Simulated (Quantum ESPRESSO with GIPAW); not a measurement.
# LiAlH4: how strain moves the 27Al line

GIPAW runs (PBEsol, plane-wave PAW from pslibrary 1.0.0 recipes, cutoffs 55 and 330 Ry, one 6×6×6 mesh for all shielding runs; Quantum ESPRESSO with GIPAW, a patched development version; no spin-orbit coupling, no macroscopic shape term) on LiAlH4, space group I4_1/a before straining. The cell below is strained along the z axis of the cell given, with the other two held, and the atoms are relaxed in pw.x at each strain, zero included.

```xyz
12
Lattice="-2.2879 2.2879 5.1091 2.2879 -2.2879 5.1091 2.2879 2.2879 -5.1091" Properties=species:S:1:pos:R:3 pbc="T T T"
Al    0.0000    0.0000    0.0000
Al    0.0000    2.2879    2.5545
Li    0.0000    0.0000    5.1091
Li    2.2879    0.0000    2.5545
H     1.1218   -0.7995    6.7973
H     1.1660    3.0874    1.6882
H     0.7995    3.4097   -0.8663
H     1.4884   -1.1218    4.2427
H     1.1660    0.7995    0.8663
H     1.1218    1.4884    5.9754
H     1.4884    1.1660   -1.6882
H     0.7995    1.1218    3.4209
```

The cell is a computed entry of the Materials Project; it need not be the form that is stable at ambient conditions.

The bonds are those of Al (atom 1; AlH4). One row is withheld.

```tsv
strain (%)	mean bond (Å)	σ_iso Al (ppm)	σ_iso Li (ppm)	σ_iso H (ppm)	span Al (ppm)
-1.5	1.6576	501.95	87.595	21.621	16.6
-1.125	1.6577	500.88	87.587	21.640	17.3
-0.75	1.6591	499.92	87.572	21.648	18.0
0	1.6581	497.25	87.546	21.701	19.5
+0.375	1.6589	496.52	87.549	21.705	20.0
+0.75	1.6579	?	?	?	?
+1.5	1.6580	493.50	87.548	21.759	21.8
```

**Task.** Fit σ_iso of Al against strain, judge whether a straight line is enough, and predict the withheld row at +0.75 %.

1. With n = 6: Σx = -1.500, Σy = 2990.02, Σx² = 6.4688, Σxy = -764.910.

2. Slope b = (nΣxy − ΣxΣy)/(nΣx² − (Σx)²) = -2.86 ppm per %, intercept a = (Σy − bΣx)/n = 497.62 ppm.

3. Residuals (run less line), in the order of the table: +0.04, +0.04, +0.16, -0.37, -0.03, +0.16 ppm. They show no clear bend at this precision, so the line is kept.

4. At +0.75 % (inside the fitted range) the line gives 495.48 ppm.

5. The run gives:

```tsv
strain (%)	mean bond (Å)	σ_iso Al (ppm)	σ_iso Li (ppm)	σ_iso H (ppm)	span Al (ppm)
+0.75	1.6579	495.41	87.550	21.730	20.7
```

Prediction less run: the line misses by +0.07 ppm. Stretching by 1 % deshields Al by about 2.9 ppm. The shift moves the opposite way, scaled by the slope of a reference line. Over the table σ of Li goes from 87.59 to 87.55 ppm, not steadily. Over the table σ of H goes from 21.62 to 21.76 ppm. Zero strain is the database's lattice with relaxed atoms, not this functional's rest cell, and neither cutoff nor mesh was tested for the slopes. The omitted shape term, common to all sites, changes with strain too. This build of gipaw.x prints that it is not audited and that its numbers are no references by themselves. The relaxations ran on cheaper settings and stop at small residual forces, which adds noise that small residuals can't be told from. 27Al is quadrupolar, so a real line also moves with the field gradient, which is not computed here.

Measured cost of this study's runs, whether or not they are used above (PBEsol, LiAlH4, 12 atoms, k-mesh 6×6×6, cutoff 55 Ry), all on 4 MPI ranks of Arm Neoverse V1, shared host:

| program | run | runs | wall time |
| --- | --- | --- | --- |
| Quantum ESPRESSO's pw.x | SCF | 7 | 33 to 36 s each |
| Quantum ESPRESSO's gipaw.x | NMR shieldings | 7 | 6.9 to 7.5 min each |

Each time is that of one step. Some steps read the files of earlier runs, which need not all be listed here.

[Banner, clock, file and message-heading lines were taken out of the pw.x and gipaw.x logs.]

[Logs are printed without paths, hosts, clocks, repeated set-up lines and the standing remarks that a program may print on its own settings, such as how far it seeks lower states.]

[Hosts, paths, dates, database ids (printed as entryN), source tags and the programs' standing remarks are cut or masked in the printed files.]

[This study's Quantum ESPRESSO runs used a patched development version (8.0dev).]
